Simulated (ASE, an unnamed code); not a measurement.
**Relaxing cubic perovskite-type KMgH3, displaced supercell (135 atoms)**

Aim: bring cubic perovskite-type KMgH3, displaced supercell (135 atoms) to a nearby minimum of the energy and see what moves.

Main program and level: unnamed code; Kohn-Sham DFT, PBE, PAW (set soft_2), plane waves.

## (1) The starting structure

The cell holds 135 atoms: 27 K, 27 Mg and 81 H. Cell: a = 12.075 Å, b = 12.075 Å, c = 12.437 Å, α = 90.0°, β = 90.0°, γ = 90.0°. It derives from KMgH3 (cubic perovskite-type), repeated 3×3×3. Cubic perovskite-type KMgH3 (cell 4.025, 4.025, 4.025, 90, 90, 90), 3 x 3 x 3 conventional cells, uniaxial (z) strain +3 %; every coordinate displaced by a Gaussian of 0.02 Å.

Limits known from the start: The Brillouin zone is sampled at Γ only, in a cell whose shortest periodic width is 12 Å.

## (2) Single point at the start

The forces at the start show how far the geometry lies from a minimum of this functional.

input.yaml

```yaml
crystal:
  lattice:
    - [12.075, 0.0, 0.0]
    - [0.0, 12.075, 0.0]
    - [0.0, 0.0, 12.43725]
  atoms:
    - { symbol: K, position: [0.9997, 0.99854, 0.99926] }
    - { symbol: Mg, position: [0.16485, 0.16389, 0.16572] }
    - { symbol: H, position: [0.168, 0.16742, 0.99816] }
    - { symbol: H, position: [0.9988, 0.16692, 0.16387] }
    [... 125 atom lines left out ...]
    - { symbol: H, position: [0.83358, 0.6646, 0.50103] }
    - { symbol: K, position: [0.66666, 0.66596, 0.66637] }
    - { symbol: Mg, position: [0.83223, 0.83226, 0.83395] }
    - { symbol: H, position: [0.83142, 0.83244, 0.66597] }
    - { symbol: H, position: [0.66849, 0.83298, 0.83011] }
    - { symbol: H, position: [0.83815, 0.66738, 0.83319] }
kpoints:
  mp_grid: { grid: [1, 1, 1] }
hamiltonian:
  xc: pbe
scf:
  occupations: { method: fixed }
output:
  forces: true
  stress: true
  populations: intrinsic
  dos:
    method: { smearing: { sigma: 0.1 } }
    de: 0.1
    projected: { site_lists: { H: [H], K: [K], Mg: [Mg] } }
  eigenvalues: true
```

Run with:

```bash
$ dft run input.yaml --threads 4 --pin off --max-ram 8192MiB --backend cpu --events-out ev --progress --plain --runs-dir out
```

Elapsed: 25 s, on 4 threads of Arm Neoverse V2, shared host; peak memory 2.3 GiB.

Numbers from this run:

| Property | Result |
| --- | --- |
| free energy | -94783.1135 eV |
| free energy per atom | -702.0971 eV/atom |
| SCF cycles | 6 |
| pressure | -0.9431 GPa |
| r.m.s. force component | 0.07824 eV/Å |
| longest force | 0.4704 eV/Å |
| Fermi energy | 2.754 eV |
| gap (highest filled to lowest empty level) | 3.527 eV |

The r.m.s. force component of 0.078 eV/Å and the pressure of -0.94 GPa set the starting point.

Length of the force by element:

| element | coordination | atoms | mean length of the force (eV/Å) | spread | least | most |
| --- | --- | --- | --- | --- | --- | --- |
| H | all | 81 | 0.101 | 0.051 | 0.0122 | 0.248 |
| K | all | 27 | 0.0858 | 0.0325 | 0.0212 | 0.149 |
| Mg | all | 27 | 0.187 | 0.100 | 0.0506 | 0.470 |

## (3) Cell and atoms relaxed

Cell and atoms are freed together, to release stress as well as forces.

input.yaml, the sections that differ from step 2:

```yaml
output:
  forces: true
relax:
  f_tol: 0.05
  max_steps: 200
  cell: {}
# crystal, kpoints, hamiltonian, scf: as in step 2
```

The job ended after 58 s (4 threads; peak memory 2.1 GiB; 3.7 min of CPU time).

The steps of the relaxation:

| step | energy less that of the first step (eV) | largest force component (eV/Å) | pressure (GPa) | volume (Å³) |
| --- | --- | --- | --- | --- |
| 1 | 0.0000 | 0.4242 | -0.94 | 1813.42 |
| 2 | -0.1929 | 0.3864 | 0.56 | 1732.12 |
| 3 | -0.6056 | 0.0097 | 0.05 | 1755.84 |
| 4 | -0.6054 | 0.0007 | 0.00 | 1758.56 |
| 5 | -0.5838 | 0.0007 | -0.01 | 1758.56 |

| cell as run | before | after | change |
| --- | --- | --- | --- |
| a (Å) | 12.075 | 12.069 | -0.0 % |
| b (Å) | 12.075 | 12.069 | -0.0 % |
| c (Å) | 12.437 | 12.073 | -2.9 % |
| volume (Å³/atom) | 13.43 | 13.03 | -3.0 % |

The atoms that moved most (Å, as changes of fractional coordinates times the final cell):

| atom | dx | dy | dz | length |
| --- | --- | --- | --- | --- |
| Mg22 | -0.070 | -0.032 | -0.027 | 0.082 |
| H128 | 0.062 | 0.005 | 0.047 | 0.077 |
| Mg37 | 0.052 | -0.038 | 0.035 | 0.073 |
| H43 | 0.063 | 0.007 | 0.001 | 0.064 |
| H83 | -0.027 | -0.047 | 0.030 | 0.062 |
| H120 | 0.011 | -0.048 | 0.035 | 0.060 |
| H135 | -0.056 | -0.005 | 0.001 | 0.056 |
| K61 | 0.038 | -0.036 | -0.017 | 0.055 |

The relaxation changed the energy by -4.33 meV/atom, and atoms moved by 0.035 Å r.m.s., 0.082 Å at most.

## (4) Local order after relaxation

Bonds before and after, by the cutoffs listed below:

| pair | bonds before | bonds after | mean before (Å) | mean after (Å) | spread before (Å) | spread after (Å) |
| --- | --- | --- | --- | --- | --- | --- |
| H-K | 324 | 324 | 2.875 | 2.845 | 0.034 | 0.000 |
| H-Mg | 162 | 162 | 2.033 | 2.012 | 0.042 | 0.000 |

Density 1.69 g/cm³, 13.03 Å³ an atom.

g(r), total and by pair (bins of 0.2 Å):

| r (Å) | total | H-H | H-K | H-Mg | K-K | K-Mg | Mg-Mg |
| --- | --- | --- | --- | --- | --- | --- | --- |
| 2.00 | 3.04 | 0.00 | 0.00 | 12.65 | 0.00 | 0.00 | 0.00 |
| 2.20 | 0.00 | 0.00 | 0.00 | 0.00 | 0.00 | 0.00 | 0.00 |
| 2.40 | 0.00 | 0.00 | 0.00 | 0.00 | 0.00 | 0.00 | 0.00 |
| 2.60 | 0.00 | 0.00 | 0.00 | 0.00 | 0.00 | 0.00 | 0.00 |
| 2.80 | 6.25 | 8.65 | 13.00 | 0.00 | 0.00 | 0.00 | 0.00 |
| 3.00 | 0.00 | 0.00 | 0.00 | 0.00 | 0.00 | 0.00 | 0.00 |
| 3.20 | 0.00 | 0.00 | 0.00 | 0.00 | 0.00 | 0.00 | 0.00 |
| 3.40 | 1.38 | 0.00 | 0.00 | 0.00 | 0.00 | 17.15 | 0.00 |
| 3.60 | 0.00 | 0.00 | 0.00 | 0.00 | 0.00 | 0.00 | 0.00 |
| 3.80 | 0.00 | 0.00 | 0.00 | 0.00 | 0.00 | 0.00 | 0.00 |
| 4.00 | 1.92 | 3.20 | 0.00 | 0.00 | 9.60 | 0.00 | 9.60 |
| 4.20 | 0.00 | 0.00 | 0.00 | 0.00 | 0.00 | 0.00 | 0.00 |
| 4.40 | 2.48 | 0.00 | 0.00 | 10.35 | 0.00 | 0.00 | 0.00 |
| 4.60 | 0.00 | 0.00 | 0.00 | 0.00 | 0.00 | 0.00 | 0.00 |
| 4.80 | 0.00 | 0.00 | 0.00 | 0.00 | 0.00 | 0.00 | 0.00 |
| 5.00 | 4.11 | 5.70 | 8.55 | 0.00 | 0.00 | 0.00 | 0.00 |
| 5.20 | 0.00 | 0.00 | 0.00 | 0.00 | 0.00 | 0.00 | 0.00 |
| 5.40 | 0.00 | 0.00 | 0.00 | 0.00 | 0.00 | 0.00 | 0.00 |
| 5.60 | 1.93 | 3.22 | 0.00 | 0.00 | 9.65 | 0.00 | 9.65 |
| 5.80 | 0.00 | 0.00 | 0.00 | 0.00 | 0.00 | 0.00 | 0.00 |
| 6.00 | 1.72 | 0.00 | 0.00 | 7.15 | 0.00 | 0.00 | 0.00 |
| 6.20 | 0.00 | 0.00 | 0.00 | 0.00 | 0.00 | 0.00 | 0.00 |
| 6.40 | 2.45 | 3.40 | 5.10 | 0.00 | 0.00 | 0.00 | 0.00 |
| 6.60 | 1.11 | 0.00 | 0.00 | 0.00 | 0.00 | 13.95 | 0.00 |
| 6.80 | 0.00 | 0.00 | 0.00 | 0.00 | 0.00 | 0.00 | 0.00 |
| 7.00 | 0.85 | 1.42 | 0.00 | 0.00 | 4.26 | 0.00 | 4.26 |
| 7.20 | 0.94 | 0.00 | 0.00 | 3.92 | 0.00 | 0.00 | 0.00 |
| 7.40 | 0.00 | 0.00 | 0.00 | 0.00 | 0.00 | 0.00 | 0.00 |

Bonds by pair of elements; cutoffs follow the first minimum of g(r), held within bounds set by covalent radii, and pairs that aren't listed don't count as bonded:

| pair A-B | cutoff (Å) | bonds | mean length (Å) | spread (Å) | shortest (Å) | B about A | A about B |
| --- | --- | --- | --- | --- | --- | --- | --- |
| H-K | 3.04 | 324 | 2.85 | 0 | 2.84 | 4 | 12 |
| H-Mg | 2.24 | 162 | 2.01 | 0 | 2.01 | 2 | 6 |

How many atoms have how many bonded neighbours:

| element | mean | 6 | 12 |
| --- | --- | --- | --- |
| H | 6 | 81 | 0 |
| K | 12 | 0 | 27 |
| Mg | 6 | 27 | 0 |

Bond angles, per cent of each kind in bins of 5°:

| angle (°) | K-H-Mg | K-H-K | H-Mg-H | Mg-H-Mg |
| --- | --- | --- | --- | --- |
| 85–90 | 49.8 | 32.3 | 38.5 | 0.0 |
| 90–95 | 50.2 | 34.4 | 41.5 | 0.0 |
| 95–100 | 0.0 | 0.0 | 0.0 | 0.0 |
| 100–105 | 0.0 | 0.0 | 0.0 | 0.0 |
| 105–110 | 0.0 | 0.0 | 0.0 | 0.0 |
| 110–115 | 0.0 | 0.0 | 0.0 | 0.0 |
| 115–120 | 0.0 | 0.0 | 0.0 | 0.0 |
| 120–125 | 0.0 | 0.0 | 0.0 | 0.0 |
| 125–130 | 0.0 | 0.0 | 0.0 | 0.0 |
| 130–135 | 0.0 | 0.0 | 0.0 | 0.0 |
| 135–140 | 0.0 | 0.0 | 0.0 | 0.0 |
| 140–145 | 0.0 | 0.0 | 0.0 | 0.0 |
| 145–150 | 0.0 | 0.0 | 0.0 | 0.0 |
| 150–155 | 0.0 | 0.0 | 0.0 | 0.0 |
| 155–160 | 0.0 | 0.0 | 0.0 | 0.0 |
| 160–165 | 0.0 | 0.0 | 0.0 | 0.0 |
| 165–170 | 0.0 | 0.0 | 0.0 | 0.0 |
| 170–175 | 0.0 | 0.0 | 0.0 | 0.0 |
| 175–180 | 0.0 | 33.3 | 20.0 | 100.0 |

Bond angles (no mean is given where the spread exceeds 20°):

| angle | count | mean (°) | spread (°) |
| --- | --- | --- | --- |
| K-H-Mg | 648 | 90 | 0 |
| K-H-K | 486 | - | - |
| H-Mg-H | 405 | - | - |
| Mg-H-Mg | 81 | 180 | 0 |

By these cutoffs all H atoms have 6, all K atoms have 12 and all Mg atoms have 6 bonded neighbours.

## (5) Single point at the relaxed geometry

The electronic structure is read at the final geometry, in a run of its own.

input.yaml

```yaml
crystal:
  lattice:
    - [12.06909, -1.0e-05, 4.0e-05]
    - [-1.0e-05, 12.06908, 1.0e-05]
    - [4.0e-05, 1.0e-05, 12.07283]
  atoms:
    - { symbol: K, position: [0.00014, 0.00031, 0.99993] }
    - { symbol: Mg, position: [0.16681, 0.16696, 0.1666] }
    - { symbol: H, position: [0.16684, 0.16695, 0.99993] }
    - { symbol: H, position: [0.00013, 0.16697, 0.16659] }
    [... 125 atom lines left out ...]
    - { symbol: H, position: [0.83351, 0.66695, 0.49991] }
    - { symbol: K, position: [0.66681, 0.66696, 0.66659] }
    - { symbol: Mg, position: [0.83348, 0.83363, 0.83328] }
    - { symbol: H, position: [0.83347, 0.8336, 0.66661] }
    - { symbol: H, position: [0.6668, 0.8336, 0.83328] }
    - { symbol: H, position: [0.8335, 0.66696, 0.8333] }
kpoints:
  mp_grid: { grid: [1, 1, 1] }
hamiltonian:
  xc: pbe
scf:
  occupations: { method: fixed }
output:
  forces: true
  stress: true
  populations: true
  dos:
    method: { smearing: { sigma: 0.1 } }
    de: 0.1
    projected: { site_lists: { H: [H], K: [K], Mg: [Mg] } }
  eigenvalues: true
  write_density: true
  write_potential: true
  volumetric_format: npy
  elf: true
```

Wall time 28 s (4 threads); peak memory 2.2 GiB.

Read from the output:

```
free energy                                      : -94783.6973 eV
free energy per atom                             : -702.1015 eV/atom
SCF cycles                                       : 7
pressure                                         : -0.01198 GPa
r.m.s. force component                           : 0.00024 eV/Å
longest force                                    : 0.00079 eV/Å
Fermi energy                                     : 2.922 eV
gap (highest filled to lowest empty level) : 3.714 eV
spilling of the projection                       : 0.006051
```

Löwdin charges by element (they lack the spilled electrons, 0.027 e an atom on average):

| element | coordination | atoms | mean charge (e) | spread | least | most |
| --- | --- | --- | --- | --- | --- | --- |
| H | all | 81 | -0.651 | 0 | -0.651 | -0.651 |
| K | all | 27 | 0.663 | 0 | 0.663 | 0.663 |
| Mg | all | 27 | 1.42 | 0 | 1.42 | 1.42 |

States in the cell by windows of 1 eV, zero at the Fermi level; the larger projections on atomic orbitals stand beside the total:

| from (eV) | to (eV) | total | H s | Mg s | K s | K p |
| --- | --- | --- | --- | --- | --- | --- |
| -14 | -13 | 0.0 | 0.0 | 0.0 | 0.0 | 0.0 |
| -13 | -12 | 162.0 | 1.2 | 0.5 | 0.4 | 159.8 |
| -12 | -6 | 0.0 | 0.0 | 0.0 | 0.0 | 0.0 |
| -6 | -5 | 2.0 | 0.8 | 0.5 | 0.7 | 0.0 |
| -5 | -4 | 12.0 | 6.1 | 3.1 | 2.4 | 0.4 |
| -4 | -3 | 34.7 | 21.9 | 8.6 | 3.1 | 1.0 |
| -3 | -2 | 5.3 | 3.7 | 1.1 | 0.3 | 0.1 |
| -2 | -1 | 91.9 | 84.2 | 1.8 | 2.5 | 0.6 |
| -1 | 0 | 12.9 | 12.5 | 0.0 | 0.0 | 0.0 |
| 0 | 1 | 3.1 | 3.0 | 0.0 | 0.0 | 0.0 |
| 1 | 3 | 0.0 | 0.0 | 0.0 | 0.0 | 0.0 |
| 3 | 4 | 16.0 | 1.2 | 9.7 | 3.5 | 0.0 |
| 4 | 5 | 24.0 | 1.6 | 2.0 | 10.1 | 0.0 |

With fixed occupations the program's Fermi level is the highest filled level; weight inside the gap is the broadening of levels at its edges.

The stored curve holds about 324 of the 594 electrons; the rest, give or take the few that broadening carries across the Fermi level, lie in deeper levels below its range.

The levels nearest the highest filled one (over half full), pooled over k-points and spins:

| level less the highest filled one (eV) | occupation |
| --- | --- |
| -5.0e-4 | 2 |
| -4.0e-4 | 2 |
| -4.0e-4 | 2 |
| -4.0e-4 | 2 |
| -1.0e-4 | 2 |
| 0 | 2 |
| 3.71 | 0 |
| 3.71 | 0 |
| 3.71 | 0 |
| 3.71 | 0 |
| 3.71 | 0 |
| 3.71 | 0 |

Mean Löwdin charges: H -0.65, K +0.66, Mg +1.42 e (they miss 0.61 % of the electrons, so they add up to more than the cell's charge). The largest share in the top eV of filled states is H s (100 % of the projected weight), and in the lowest eV of empty states Mg s (61 % of the projected weight).

1 further run on a deliberately doubtful input is not shown.

## (6) Summary of results

```
energy change in the relaxation                  : -4.325 meV/atom
r.m.s. displacement                              : 0.035 Å
largest displacement                             : 0.082 Å
free energy per atom                             : -702.1015 eV/atom
density                                          : 1.694 g/cm³
pressure                                         : -0.01198 GPa
r.m.s. force component                           : 0.00024 eV/Å
gap (highest filled to lowest empty level) : 3.714 eV
wall time of the 3 DFT runs                      : 1.8 min
```

Relaxation lowers the energy by 4.33 meV/atom and moves atoms by 0.035 Å r.m.s.; the r.m.s. force component goes from 0.078 to 2.4e-4 eV/Å, the pressure goes from -0.94 to -0.012 GPa, and the gap from 3.53 to 3.71 eV. Displacements are taken in the final cell, so they leave out its strain. By the final cutoffs no bond was broken or made. The r.m.s. move is of the size of the random displacements put into the start (0.035 Å r.m.s. in three dimensions). The cell shrank by 3.0 % in volume. From the first step to the last the energy fell by 0.584 eV, and the largest move was 0.08 Å (Mg22). Judged within 0.08 Å, the space group went from P1 to Pm-3m. The H-K bonds change most in mean length: from 2.875 Å (spread 0.034) to 2.845 Å (spread 0.000). Counting bonds as in the table, all H atoms have 6, all K atoms have 12 and all Mg atoms have 6 bonded neighbours. The highest filled and lowest empty levels differ by 3.71 eV at Γ alone; the mesh holds the band edges only if they fold onto it, so the gap at this level can be narrower or closed, while semilocal functionals tend to narrow gaps against experiment.

[Logs are printed without paths, hosts, clocks, repeated set-up lines and the standing remarks that a program may print on its own settings, such as how far it seeks lower states.]

[Hosts, paths, dates, database ids (printed as entryN), source tags and the programs' standing remarks are cut or masked in the printed files.]
